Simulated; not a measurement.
An input for the program (ZrO2 (P2_1/c)):

```yaml
crystal:
  lattice:
    - [5.1462, 0.0, 0.0]
    - [0.0, 5.2082, 0.0]
    - [-0.8543355407, 0.0, 5.2463940982]
  atoms:
    - { symbol: Zr, position: [0.2766254888, 0.0422787286, 0.2097605833] }
    - { symbol: Zr, position: [0.7233745112, 0.5422787286, 0.2902394167] }
    - { symbol: Zr, position: [0.7233745112, 0.9577212714, 0.7902394167] }
    - { symbol: Zr, position: [0.2766254888, 0.4577212714, 0.7097605833] }
    - { symbol: O, position: [0.0707188244, 0.3367940475, 0.340826269] }
    - { symbol: O, position: [0.9292811756, 0.8367940475, 0.159173731] }
    - { symbol: O, position: [0.9292811756, 0.6632059525, 0.659173731] }
    - { symbol: O, position: [0.0707188244, 0.1632059525, 0.840826269] }
    - { symbol: O, position: [0.4480860897, 0.7577566203, 0.4791448355] }
    - { symbol: O, position: [0.5519139103, 0.2577566203, 0.0208551645] }
    - { symbol: O, position: [0.5519139103, 0.2422433797, 0.5208551645] }
    - { symbol: O, position: [0.4480860897, 0.7422433797, 0.9791448355] }
kpoints:
  mp_grid: { grid: [4, 4, 4] }
hamiltonian:
  xc: pbe
  pseudopotentials: { kind: paw, paw: { folder: soft_1 } }
scf:
  occupations: { method: fixed }
gw:
  n_empty_bands: 528
  ecut_chi: 140
  qp_bands: [v4, c4]
  qp_kpoints: band_edges
  screening: { model: contour_deformation }
```

```sh
dft run input.yaml --threads 2 --pin off --max-ram 73728MiB --backend cuda --events-out ev --progress --plain --runs-dir out --devices 1 --max-vram 13GiB
```

**Question.** How long will it take on 1 × NVIDIA H100 80GB HBM3 (shared by 6 runs) with 2 threads of AMD EPYC 7R13 (Zen 3), shared host, and how much memory?

It took 84 s; on shared hardware allow 42 s to 2.8 min. Peak host memory was 3.1 GiB. The sizes that set the cost: 2751 plane waves a state, 30 irreducible k points, 576 bands summed, 511 plane waves in the screening and 9 SCF cycles.

The screening grows as filled bands × empty bands × pairs of k points, times the square of the screening basis for the matrix.

[Paths, hosts, dates, memory and timing lines, banners, echoed tables and standing remarks are left out of the program output.]

[Logs are printed without paths, hosts, clocks, repeated set-up lines and the standing remarks that a program may print on its own settings, such as how far it seeks lower states.]

[Runs of the session that timed out or met a known fault of the program may be left out.]

[Cells called generated may have been cut or substituted from an entry of the Crystallography Open Database or the Materials Project.]

[Hosts, paths, dates, database ids (printed as entryN), source tags and the programs' standing remarks are cut or masked in the printed files.]
